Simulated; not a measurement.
## The substitutional impurity P_Mg in MgO (Fm-3m) at charge −1

Wanted: the geometry of P_Mg at charge −1 in MgO (Fm-3m), and the states that it brings. We take a cell of 54 host atoms with 1 Mg taken out and 1 P put in.

Method: plane-wave PAW DFT, r2SCAN; relaxation and single points of a defect supercell at fixed charge in a uniform background.

## (1) Set-up

The cell holds 54 atoms: 26 Mg, 27 O and 1 P. Its edges and angles: a = 8.925 Å, b = 8.925 Å, c = 8.925 Å, α = 60.0°, β = 60.0°, γ = 60.0°. It derives from MgO (space group Fm-3m). Nearest the centre at fractional (0.667, 0.667, 0.333): P51 at 0.00 Å, O28 at 2.10 Å, O44 at 2.10 Å, O32 at 2.10 Å, O34 at 2.10 Å, O46 at 2.10 Å, O50 at 2.10 Å, Mg9 at 2.98 Å. The cell carries charge −1.

Known beforehand: the electronic dielectric constant, 3.24, and the static one, 10.37, from a response run on this crystal (DFPT, PBEsol) at that run's own cell.

The cell's shortest repeat is 8.9 Å.

## (2) Geometry, r2SCAN

Each atom starts 0.05 Å or so off its site in a random direction: a symmetric start keeps its symmetry, and would miss off-centre moves and Jahn–Teller distortions. Forces are taken at one point at (¼, ¼, ¼). The cell holds 1 electron more than the neutral one, with a uniform background that keeps it neutral on the whole.

File qm1.relax/input.yaml:

```yaml
crystal:
  lattice:
    - [0.0, 6.31124291, 6.31124291]
    - [6.31124291, 0.0, 6.31124291]
    - [6.31124291, 6.31124291, 0.0]
  atoms:
    - { symbol: Mg, position: [0.0, 0.0, 0.0] }
    - { symbol: O, position: [0.16666667, 0.16666667, 0.16666667] }
    - { symbol: Mg, position: [0.0, 0.0, 0.33333333] }
    - { symbol: O, position: [0.16666667, 0.16666667, 0.5] }
    - { symbol: Mg, position: [0.0, 0.0, 0.66666667] }
    - { symbol: O, position: [0.16666667, 0.16666667, 0.83333333] }
    - { symbol: Mg, position: [0.0, 0.33333333, 0.0] }
    - { symbol: O, position: [0.16666667, 0.5, 0.16666667] }
    - { symbol: Mg, position: [0.0, 0.33333333, 0.33333333] }
    - { symbol: O, position: [0.16666667, 0.5, 0.5] }
    - { symbol: Mg, position: [0.0, 0.33333333, 0.66666667] }
    - { symbol: O, position: [0.16666667, 0.5, 0.83333333] }
    - { symbol: Mg, position: [0.0, 0.66666667, 0.0] }
    - { symbol: O, position: [0.16666667, 0.83333333, 0.16666667] }
    - { symbol: Mg, position: [0.0, 0.66666667, 0.33333333] }
    - { symbol: O, position: [0.16666667, 0.83333333, 0.5] }
    - { symbol: Mg, position: [0.0, 0.66666667, 0.66666667] }
    - { symbol: O, position: [0.16666667, 0.83333333, 0.83333333] }
    - { symbol: Mg, position: [0.33333333, 0.0, 0.0] }
    - { symbol: O, position: [0.5, 0.16666667, 0.16666667] }
    - { symbol: Mg, position: [0.33333333, 0.0, 0.33333333] }
    - { symbol: O, position: [0.5, 0.16666667, 0.5] }
    - { symbol: Mg, position: [0.33333333, 0.0, 0.66666667] }
    - { symbol: O, position: [0.5, 0.16666667, 0.83333333] }
    - { symbol: Mg, position: [0.33333333, 0.33333333, 0.0] }
    - { symbol: O, position: [0.5, 0.5, 0.16666667] }
    - { symbol: Mg, position: [0.33333333, 0.33333333, 0.33333333] }
    - { symbol: O, position: [0.5, 0.5, 0.5] }
    - { symbol: Mg, position: [0.33333333, 0.33333333, 0.66666667] }
    - { symbol: O, position: [0.5, 0.5, 0.83333333] }
    - { symbol: Mg, position: [0.33333333, 0.66666667, 0.0] }
    - { symbol: O, position: [0.5, 0.83333333, 0.16666667] }
    - { symbol: Mg, position: [0.33333333, 0.66666667, 0.33333333] }
    - { symbol: O, position: [0.5, 0.83333333, 0.5] }
    - { symbol: Mg, position: [0.33333333, 0.66666667, 0.66666667] }
    - { symbol: O, position: [0.5, 0.83333333, 0.83333333] }
    - { symbol: Mg, position: [0.66666667, 0.0, 0.0] }
    - { symbol: O, position: [0.83333333, 0.16666667, 0.16666667] }
    - { symbol: Mg, position: [0.66666667, 0.0, 0.33333333] }
    - { symbol: O, position: [0.83333333, 0.16666667, 0.5] }
    - { symbol: Mg, position: [0.66666667, 0.0, 0.66666667] }
    - { symbol: O, position: [0.83333333, 0.16666667, 0.83333333] }
    - { symbol: Mg, position: [0.66666667, 0.33333333, 0.0] }
    - { symbol: O, position: [0.83333333, 0.5, 0.16666667] }
    - { symbol: Mg, position: [0.66666667, 0.33333333, 0.33333333] }
    - { symbol: O, position: [0.83333333, 0.5, 0.5] }
    - { symbol: Mg, position: [0.66666667, 0.33333333, 0.66666667] }
    - { symbol: O, position: [0.83333333, 0.5, 0.83333333] }
    - { symbol: Mg, position: [0.66666667, 0.66666667, 0.0] }
    - { symbol: O, position: [0.83333333, 0.83333333, 0.16666667] }
    - { symbol: P, position: [0.66666667, 0.66666667, 0.33333333] }
    - { symbol: O, position: [0.83333333, 0.83333333, 0.5] }
    - { symbol: Mg, position: [0.66666667, 0.66666667, 0.66666667] }
    - { symbol: O, position: [0.83333333, 0.83333333, 0.83333333] }
  host:
    repeats: [3, 3, 3]
    atoms:
      - { symbol: Mg, position: [0.0, 0.0, 0.0] }
      - { symbol: O, position: [0.5, 0.5, 0.5] }
total_charge: -1
basis:
  ecutwfc: 500
  xc_grid: 2
hamiltonian:
  xc: r2scan
  pseudopotentials: { kind: paw, paw: { folder: soft_1 } }
kpoints:
  mp_grid: { grid: [1, 1, 1], shift: [0.25, 0.25, 0.25] }
scf:
  occupations: { method: fixed }
  max_iter: 80
output:
  forces: true
  charged_corrections:
    epsilon: 3.24
    static_epsilon: 10.37
    defect_position: [0.666667, 0.666667, 0.333333]
relax:
  f_tol: 0.02
  max_steps: 80
  random_displacement: { amplitude: 0.05, seed: 3995 }
checkpoint:
  write: "../qm1.relax.run"
  compress: false
  write_wavefunctions: true
  write_every: 100000
```

Command:

```
dft run input.yaml --threads 4 --pin off --max-ram 7536MiB --backend cpu --events-out ev --progress --plain --runs-dir out
```

Numbers of over 12 decimals in the logs are rounded to 6 here.

The program printed:

```text
[... repeated set-up lines and file paths are left out, and long positions are rounded to six places ...]
Engine: dft, aarch64-unknown-linux-gnu
Pseudopotentials: kind: paw
Pseudopotential: Mg, paw, valence charge 10, recommended cutoff 500 eV (meta_gga), soft_1/Mg.paw
Pseudopotential: O, paw, valence charge 6, recommended cutoff 500 eV (meta_gga), soft_1/O.paw
Pseudopotential: P, paw, valence charge 5, recommended cutoff 500 eV (meta_gga), soft_1/P.paw
Functional definition: r2SCAN
  parameter k0 = 0.174
  parameter k1 = 0.065
  parameter a1 = 4.9479
  exchange = r2scan_x(k0 = k0, k1 = k1, a1 = a1)
  correlation = r2scan_c
Crystal: 54 atoms, lattice volume = 502.776 Å³
Basis set: ecut = 500 eV, 12675 PW (Γ), exchange–correlation on 144×144×144 points (8 copies of the dense FFT grid, shifted against one another)
Bands: 268, of which v1, the nominal top of the filled ones, is band 214 counted from 1 (213 counted from 0)
Symmetry: 1 space group operations
k-points: 1
Non-local potential: Mg, projectors of the file, l = 0: 3, l = 1: 2, l = 2: 1
Non-local potential: O, projectors of the file, l = 0: 2, l = 1: 2, l = 2: 1
Non-local potential: P, projectors of the file, l = 0: 2, l = 1: 2, l = 2: 1
PAW form: soft (Blöchl's): semilocal exchange-correlation on the pseudo side does not see the compensation charge
PAW frozen core: Mg, regenerated for the run's functional (the file was generated under x = pbe(κ = 0.804, μ = 0.219515), c = pbe(β = 0.066725))
PAW frozen core: O, regenerated for the run's functional (the file was generated under x = pbe(κ = 0.804, μ = 0.219515), c = pbe(β = 0.066725))
PAW frozen core: P, regenerated for the run's functional (the file was generated under x = pbe(κ = 0.804, μ = 0.219515), c = pbe(β = 0.066725))
PAW one-centre angular grid: Mg, 302 points (default); XC on 224 Gauss nodes
PAW one-centre angular grid: O, 302 points (default); XC on 160 Gauss nodes
PAW one-centre angular grid: P, 302 points (default); XC on 160 Gauss nodes
Initial density: superposition of atomic densities (chi_scale 0.1, normalization cell, long waves kept (reshape's long-wave potential 0.23 eV rms))
Initial wavefunctions: pseudopotential atomic-orbital guess
Functional: x = r2scan, c = r2scan; τ floored in thin density (d = 2e-4 eV/Å³)
SCF iter   1: F=—  HF=-66254.369981 eV  |F-HF|=—  |Δ(HF+E_count)|=         —  Δρ=7.52e-2  dr2=2.50e1  dr2_τ=2.04e0  ethr=3.10e-3  ⟨swp⟩=5.0  Hψ=777  notcnv=0  defer=51
preconditioner: auto → Resta (q_TF=auto, 2.656 Å⁻¹)  ε∞=3.1  [insulator: Δε(μ)=1.490 eV  Ē_g=17.011 eV  n_scr=168 (ndim 8)  ℏωp=24.6 eV  f_vac=0.000  ε∞_Penn≈3.1]
SCF iter   2: F=—  HF=-66258.550701 eV  |F-HF|=—  |Δ(HF+E_count)|=    4.18e0  Δρ=3.86e-2  dr2=4.60e0  dr2_τ=2.93e-1  ethr=3.10e-3  ⟨swp⟩=3.0  Hψ=480  notcnv=0  defer=51
SCF iter   3: F=—  HF=-66261.616220 eV  |F-HF|=—  |Δ(HF+E_count)|=    3.07e0  Δρ=1.43e-2  dr2=8.53e-1  dr2_τ=5.30e-2  ethr=1.08e-3  ⟨swp⟩=3.0  Hψ=477  notcnv=0  defer=51
SCF iter   4: F=—  HF=-66262.255779 eV  |F-HF|=—  |Δ(HF+E_count)|=   6.40e-1  Δρ=1.23e-2  dr2=1.80e0  dr2_τ=4.77e-2  ethr=1.99e-4  ⟨swp⟩=4.0  Hψ=335  notcnv=0  defer=51
SCF iter   5: F=—  HF=-66262.010704 eV  |F-HF|=—  |Δ(HF+E_count)|=   2.45e-1  Δρ=2.60e-3  dr2=5.24e-2  dr2_τ=1.23e-3  ethr=1.99e-4  ⟨swp⟩=3.0  Hψ=374  notcnv=0  defer=52
SCF iter   6: F=—  HF=-66262.011615 eV  |F-HF|=—  |Δ(HF+E_count)|=   9.11e-4  Δρ=6.16e-4  dr2=1.37e-3  dr2_τ=1.49e-4  ethr=1.22e-5  ⟨swp⟩=3.0  Hψ=305  notcnv=0  defer=52
SCF iter   7: F=—  HF=-66262.013038 eV  |F-HF|=—  |Δ(HF+E_count)|=   1.42e-3  Δρ=3.10e-4  dr2=3.28e-4  dr2_τ=4.16e-5  ethr=3.20e-7  ⟨swp⟩=3.0  Hψ=331  notcnv=0  defer=52
SCF iter   8: F=—  HF=-66262.013182 eV  |F-HF|=—  |Δ(HF+E_count)|=   1.44e-4  Δρ=1.77e-4  dr2=2.29e-4  dr2_τ=1.00e-5  ethr=7.67e-8  ⟨swp⟩=2.0  Hψ=329  notcnv=0  defer=52
SCF iter   9: F=-66262.013179 eV  HF=-66262.013180 eV  |F-HF|=1.41e-6  |Δ(HF+E_count)|=   2.04e-6  Δρ=4.98e-5  dr2=7.92e-6  dr2_τ=1.36e-6  ethr=2.34e-9  ⟨swp⟩=3.0  Hψ=895  notcnv=0
SCF 1 converged in 9 iterations: F = -66262.013179 eV  dr2 = 7.92e-6
  greatest PAW one-centre occupation: 1.000 electrons in one spin orbital (limit 2), on the Mg atom at site 16 (counted from 0), in its partial waves of l = 0
relax step   1: F+E_penalty+E_count = -66262.01317883 eV  Δ(F+E_penalty+E_count) = +0.000e0 eV  max|allowed force component| = 1.911e0 eV/Å  Δτ_max = 0.0000 Å  (9 SCF iters, dr2 threshold 1.00e-5 eV, accepted)
[... the SCF cycles and remarks between the steps are left out from here to the last step ...]
relax step   2: F+E_penalty+E_count = -66263.33289908 eV  Δ(F+E_penalty+E_count) = -1.320e0 eV  max|allowed force component| = 2.488e0 eV/Å  Δτ_max = 0.0940 Å  (7 SCF iters, dr2 threshold 1.00e-4 eV, accepted)
relax step   3: F+E_penalty+E_count = -66264.74678585 eV  Δ(F+E_penalty+E_count) = -1.414e0 eV  max|allowed force component| = 1.251e0 eV/Å  Δτ_max = 0.1953 Å  (6 SCF iters, dr2 threshold 1.00e-4 eV, accepted)
relax step   4: F+E_penalty+E_count = -66265.09250722 eV  Δ(F+E_penalty+E_count) = -3.457e-1 eV  max|allowed force component| = 1.172e0 eV/Å  Δτ_max = 0.1317 Å  (6 SCF iters, dr2 threshold 1.00e-4 eV, accepted)
relax step   5: F+E_penalty+E_count = -66265.38257963 eV  Δ(F+E_penalty+E_count) = -2.901e-1 eV  max|allowed force component| = 9.888e-1 eV/Å  Δτ_max = 0.0888 Å  (6 SCF iters, dr2 threshold 1.00e-4 eV, accepted)
relax step   6: F+E_penalty+E_count = -66265.50953439 eV  Δ(F+E_penalty+E_count) = -1.270e-1 eV  max|allowed force component| = 3.682e-1 eV/Å  Δτ_max = 0.0474 Å  (5 SCF iters, dr2 threshold 1.00e-4 eV, accepted)
relax step   7: F+E_penalty+E_count = -66265.59935286 eV  Δ(F+E_penalty+E_count) = -8.982e-2 eV  max|allowed force component| = 2.645e-1 eV/Å  Δτ_max = 0.0880 Å  (6 SCF iters, dr2 threshold 1.88e-5 eV, accepted)
relax step   8: F+E_penalty+E_count = -66265.67340489 eV  Δ(F+E_penalty+E_count) = -7.405e-2 eV  max|allowed force component| = 3.803e-1 eV/Å  Δτ_max = 0.2000 Å  (7 SCF iters, dr2 threshold 9.71e-6 eV, accepted)
relax step   9: F+E_penalty+E_count = -66265.70329087 eV  Δ(F+E_penalty+E_count) = -2.989e-2 eV  max|allowed force component| = 1.674e-1 eV/Å  Δτ_max = 0.0345 Å  (4 SCF iters, dr2 threshold 7.46e-5 eV, accepted)
relax step  10: F+E_penalty+E_count = -66265.71251696 eV  Δ(F+E_penalty+E_count) = -9.226e-3 eV  max|allowed force component| = 1.035e-1 eV/Å  Δτ_max = 0.0220 Å  (5 SCF iters, dr2 threshold 5.43e-6 eV, accepted)
relax step  11: F+E_penalty+E_count = -66265.72083539 eV  Δ(F+E_penalty+E_count) = -8.318e-3 eV  max|allowed force component| = 1.138e-1 eV/Å  Δτ_max = 0.0508 Å  (6 SCF iters, dr2 threshold 2.07e-6 eV, accepted)
relax step  12: F+E_penalty+E_count = -66265.72783019 eV  Δ(F+E_penalty+E_count) = -6.995e-3 eV  max|allowed force component| = 1.565e-1 eV/Å  Δτ_max = 0.0352 Å  (5 SCF iters, dr2 threshold 4.95e-6 eV, accepted)
relax step  13: F+E_penalty+E_count = -66265.74285791 eV  Δ(F+E_penalty+E_count) = -1.503e-2 eV  max|allowed force component| = 3.735e-1 eV/Å  Δτ_max = 0.0976 Å  (6 SCF iters, dr2 threshold 2.45e-5 eV, accepted)
relax step  14: F+E_penalty+E_count = -66265.58719163 eV  Δ(F+E_penalty+E_count) = +1.557e-1 eV  max|allowed force component| = 1.245e0 eV/Å  Δτ_max = 0.1963 Å  (7 SCF iters, dr2 threshold 1.00e-4 eV, rejected (line search))
relax step  15: F+E_penalty+E_count = -66265.75518436 eV  Δ(F+E_penalty+E_count) = -1.233e-2 eV  max|allowed force component| = 2.759e-1 eV/Å  Δτ_max = 0.0523 Å  (8 SCF iters, accepted)
relax step  16: F+E_penalty+E_count = -66265.76851293 eV  Δ(F+E_penalty+E_count) = -1.333e-2 eV  max|allowed force component| = 3.318e-1 eV/Å  Δτ_max = 0.1000 Å  (6 SCF iters, dr2 threshold 4.15e-5 eV, accepted)
relax step  17: F+E_penalty+E_count = -66265.69687285 eV  Δ(F+E_penalty+E_count) = +7.164e-2 eV  max|allowed force component| = 7.814e-1 eV/Å  Δτ_max = 0.1500 Å  (6 SCF iters, dr2 threshold 6.01e-5 eV, rejected (line search))
relax step  18: F+E_penalty+E_count = -66265.79007112 eV  Δ(F+E_penalty+E_count) = -2.156e-2 eV  max|allowed force component| = 1.512e-1 eV/Å  Δτ_max = 0.0441 Å  (8 SCF iters, accepted)
relax step  19: F+E_penalty+E_count = -66265.79461304 eV  Δ(F+E_penalty+E_count) = -4.542e-3 eV  max|allowed force component| = 6.261e-2 eV/Å  Δτ_max = 0.0208 Å  (5 SCF iters, dr2 threshold 4.74e-6 eV, accepted)
relax step  20: F+E_penalty+E_count = -66265.79534833 eV  Δ(F+E_penalty+E_count) = -7.353e-4 eV  max|allowed force component| = 2.003e-2 eV/Å  Δτ_max = 0.0074 Å  (5 SCF iters, dr2 threshold 6.72e-7 eV, accepted)
SCF iter   1: F=—  HF=-66265.794894 eV  |F-HF|=—  |Δ(HF+E_count)|=         —  Δρ=2.62e-4  dr2=2.36e-4  dr2_τ=1.01e-3  ethr=3.41e-7  ⟨swp⟩=5.0  Hψ=481  notcnv=0  defer=52
SCF iter   2: F=—  HF=-66265.794902 eV  |F-HF|=—  |Δ(HF+E_count)|=   7.50e-6  Δρ=1.34e-4  dr2=5.08e-5  dr2_τ=4.09e-6  ethr=5.52e-8  ⟨swp⟩=2.0  Hψ=396  notcnv=0  defer=51
SCF iter   3: F=—  HF=-66265.795476 eV  |F-HF|=—  |Δ(HF+E_count)|=   5.75e-4  Δρ=5.31e-5  dr2=1.11e-5  dr2_τ=1.50e-6  ethr=1.19e-8  ⟨swp⟩=2.0  Hψ=432  notcnv=0  defer=50
SCF iter   4: F=—  HF=-66265.795477 eV  |F-HF|=—  |Δ(HF+E_count)|=   1.85e-7  Δρ=1.06e-5  dr2=3.59e-7  dr2_τ=4.68e-8  ethr=2.58e-9  ⟨swp⟩=2.0  Hψ=431  notcnv=0  defer=50
SCF iter   5: F=-66265.795477 eV  HF=-66265.795477 eV  |F-HF|=1.25e-8  |Δ(HF+E_count)|=   2.33e-7  Δρ=3.54e-6  dr2=3.60e-8  dr2_τ=3.61e-9  ethr=2.34e-11  ⟨swp⟩=4.0  Hψ=810  notcnv=0
SCF 21 converged in 5 iterations: F = -66265.795477 eV  dr2 = 3.60e-8
relax step  21: F+E_penalty+E_count = -66265.79547687 eV  Δ(F+E_penalty+E_count) = -1.285e-4 eV  max|allowed force component| = 7.233e-3 eV/Å  Δτ_max = 0.0036 Å  (5 SCF iters, accepted)
NSCF: frozen V_eff on 1 k-points
the band table was solved once a step of the walk had ended and its energy, with any forces and stress, was formed, with the checks that follow a solve (1113 applications of the Hamiltonian). They found nothing against the state; [...]
iter 1 solved again at ethr=8.42e-12 eV; its pass at ethr=3.10e-3 eV (dr2=3.61e-8 eV) is discarded
SCF iter   1: F=—  HF=-66265.795477 eV  |F-HF|=—  |Δ(HF+E_count)|=         —  Δρ=3.54e-6  dr2=3.60e-8  dr2_τ=3.61e-9  ethr=8.42e-12  ⟨swp⟩=1.0  Hψ=747  notcnv=0
SCF iter   2: F=-66265.795477 eV  HF=-66265.795477 eV  |F-HF|=6.75e-9  |Δ(HF+E_count)|=   1.01e-8  Δρ=1.98e-6  dr2=1.26e-8  dr2_τ=8.23e-10  ethr=8.42e-12  ⟨swp⟩=3.0  Hψ=699  notcnv=0
SCF 22 converged in 2 iterations: F = -66265.795477 eV  dr2 = 1.26e-8
NSCF: frozen V_eff on 1 k-points
the band table was solved once a step of the walk had ended and its energy, with any forces and stress, was formed, with the checks that follow a solve (807 applications of the Hamiltonian). They found nothing against the state; [...]
SCF converged after 2 iterations
Free energy (F): -66265.795477 eV
Harris-Foulkes:  -66265.795477 eV  (|F-HF|=6.75e-9)
Internal energy: -66265.795477 eV  (E = F + TS)
E sigma→0 (E₀):  -66265.795477 eV
Fermi energy:    11.522919 eV
--- Per-component energies (eV) ---
  E_band       = -8085.674121
  E_kinetic    = 6629.847776
  E_local      = -45006.156534  (includes V_loc(G=0)·N_el)
  E_nonlocal   = 6502.785533
  E_hartree    = 15078.213383
  E_xc         = -2719.508843
  E_vxc        = -3884.853059  (∫ρ·V_xc dr)
  E_paw        = -12930.118469  (= ΣΔE_a)
  E_vpaw       = -2730.349755  (= ΣTr[D̂ρ^β])
  E_aug_tail   = 0.007023  (compensation charges beyond the density's cutoff)
  E_vtau       = 246.618353  (kinetic-family band-sum trace: ∫τ·v_τ [+ j·A + Jᵃ·Aᵃ] dr)
  E_ewald      = -33819.230683
  E_core_change = -1.634662  (= ΣΔE_core)
  E_smearing   = -0.000000  (= −TS)
  E_closure    = 0.000000  (closes the sum)
  E_deformation_potential = -18.339138  (in the stress; not in F)
  Σ components = -66265.795477   (vs F -66265.795477, Δ=0.00e0)
--- Forces (eV/Å), atoms counted from 1 ---
  atom   1  Mg     0.00083073     0.00054895     0.00069041
  atom   2  O      0.00095714     0.00021748    -0.00024178
  [... 25 atoms left out ...]
  atom  28  O      0.00522829     0.00020669    -0.00661016
  [... 3 atoms left out ...]
  atom  32  O     -0.00009769     0.00059835    -0.00022536
  [... 1 atom left out ...]
  atom  34  O     -0.00040429    -0.00027414    -0.00161544
  atom  35  Mg     0.00042037    -0.00276256     0.00228531
  [... 8 atoms left out ...]
  atom  44  O     -0.00609136     0.00312904     0.00469986
  [... 1 atom left out ...]
  atom  46  O      0.00211690    -0.00185118     0.00369155
  atom  47  Mg    -0.00316915    -0.00163023    -0.00350507
  [... 2 atoms left out ...]
  atom  50  O     -0.00030124     0.00043362    -0.00058813
  atom  51  P      0.00695437    -0.00090794     0.00745214
  [... 1 atom left out ...]
  atom  53  Mg     0.00105307     0.00028676    -0.00002370
  [... 1 atom left out ...]
  max |Σ_I F_I| component: 1.73e-2 eV/Å
--- Charged-cell corrections in eV (Makov–Payne, q = -1.000 e, ε = 10.370) ---
  F (periodic)     = -66265.795477  (uncorrected; the corrections below are reported, never added to it)
  E_corr1          = +0.252188  (monopole, q²α_M/2εL)
  F Makov-Payne    = -66265.543289  (F + E_corr1; no measured alignment; for a localised charge, not one spread in a band: unchecked)
  no potential alignment in this run, which stands beside a crystal: run the host's input off dft write-host-input, and read the two finished runs by dft place-levels (neither reads a slab, a wire or a sheet, whose cell leaves a vacuum)
--- Band table (eV) ---
  k-point 0: bands = ["-67.6581", "-67.4653", "-67.4565", "-67.4360", [... 260 left out ...] "21.3304", "21.3347", "21.4768", "21.5144"]
--- Relaxed structure (21 steps of the walk, 19 accepted, 0 SCFs on fresh bases) ---
  F+E_penalty+E_count = -66265.79547687 eV   max|allowed force component| = 7.233e-3 eV/Å
  atoms:
    - { symbol: Mg, position: [7.652475469293154e-5, 0.002900, -0.000286] }
    - { symbol: O, position: [0.159945, 0.174699, 0.167075] }
    [... 25 atoms left out ...]
    - { symbol: O, position: [0.509445, 0.479242, 0.520920] }
    [... 3 atoms left out ...]
    - { symbol: O, position: [0.474057, 0.884505, 0.140834] }
    [... 1 atom left out ...]
    - { symbol: O, position: [0.484698, 0.847266, 0.513348] }
    - { symbol: Mg, position: [0.336637, 0.671461, 0.666000] }
    [... 8 atoms left out ...]
    - { symbol: O, position: [0.852547, 0.479945, 0.176515] }
    [... 1 atom left out ...]
    - { symbol: O, position: [0.852195, 0.482364, 0.519554] }
    - { symbol: Mg, position: [0.676264, 0.330723, 0.670605] }
    [... 2 atoms left out ...]
    - { symbol: O, position: [0.845984, 0.847271, 0.152079] }
    - { symbol: P, position: [0.641755, 0.621498, 0.310252] }
    [... 1 atom left out ...]
    - { symbol: Mg, position: [0.666544, 0.666971, 0.657472] }
    [... 1 atom left out ...]
```

Run time: 2.8 min. Hardware: 4 threads of Arm Neoverse V2, shared host; peak memory 1.5 GiB.

The steps of the relaxation:

```tsv
step	energy less that of the first step (eV)	largest force component (eV/Å)
1	0.0000	1.9106
2	-1.3197	2.4881
3	-2.7336	1.2506
4	-3.0793	1.1724
5	-3.3694	0.9888
6	-3.4964	0.3682
7	-3.5862	0.2645
8	-3.6602	0.3803
9	-3.6901	0.1674
10	-3.6993	0.1035
11	-3.7077	0.1138
12	-3.7147	0.1565
13	-3.7297	0.3735
14	-3.5740	1.2446
15	-3.7420	0.2759
16	-3.7553	0.3318
17	-3.6837	0.7814
18	-3.7769	0.1512
19	-3.7814	0.0626
20	-3.7822	0.0200
21	-3.7823	0.0072
```

Relaxation steps 14, 17 were tried and not accepted.

The atoms that moved most (Å, from the sites as typed, ahead of the random displacement, the mean shift of all atoms taken out):

```tsv
atom	dx	dy	dz	length
P51	-0.435	-0.299	-0.442	0.689
O32	0.156	-0.323	0.159	0.392
O46	0.008	0.246	0.008	0.247
O28	-0.003	0.195	-0.071	0.208
O44	-0.069	0.187	-0.005	0.199
O34	0.168	-0.008	-0.008	0.168
O50	-0.008	-0.008	0.168	0.168
Mg45	-0.094	-0.018	-0.095	0.135
```

The largest force component ends at 0.0072 eV/Å, within the tolerance of 0.02 eV/Å. The energy fell by 3.78 eV, counted from the randomly displaced start.

Neighbours of P51 at the end:

```tsv
atom	distance (Å)
O28	1.853
O44	1.856
O32	2.289
Mg45	2.505
Mg33	2.519
Mg49	2.524
O46	2.723
O34	2.757
O50	2.763
```

(Continued in part 2 of 2.)

[Logs are printed without paths, hosts, clocks, repeated set-up lines and the standing remarks that a program may print on its own settings, such as how far it seeks lower states.]

[Hosts, paths, dates, database ids (printed as entryN), source tags and the programs' standing remarks are cut or masked in the printed files.]

[A defect's name tells the site on which it was built; relaxed atoms can leave that site.]

[For some hosts the program warned that the k-mesh of the response run may be too coarse for force constants and the static dielectric constant; such warnings are not shown here.]
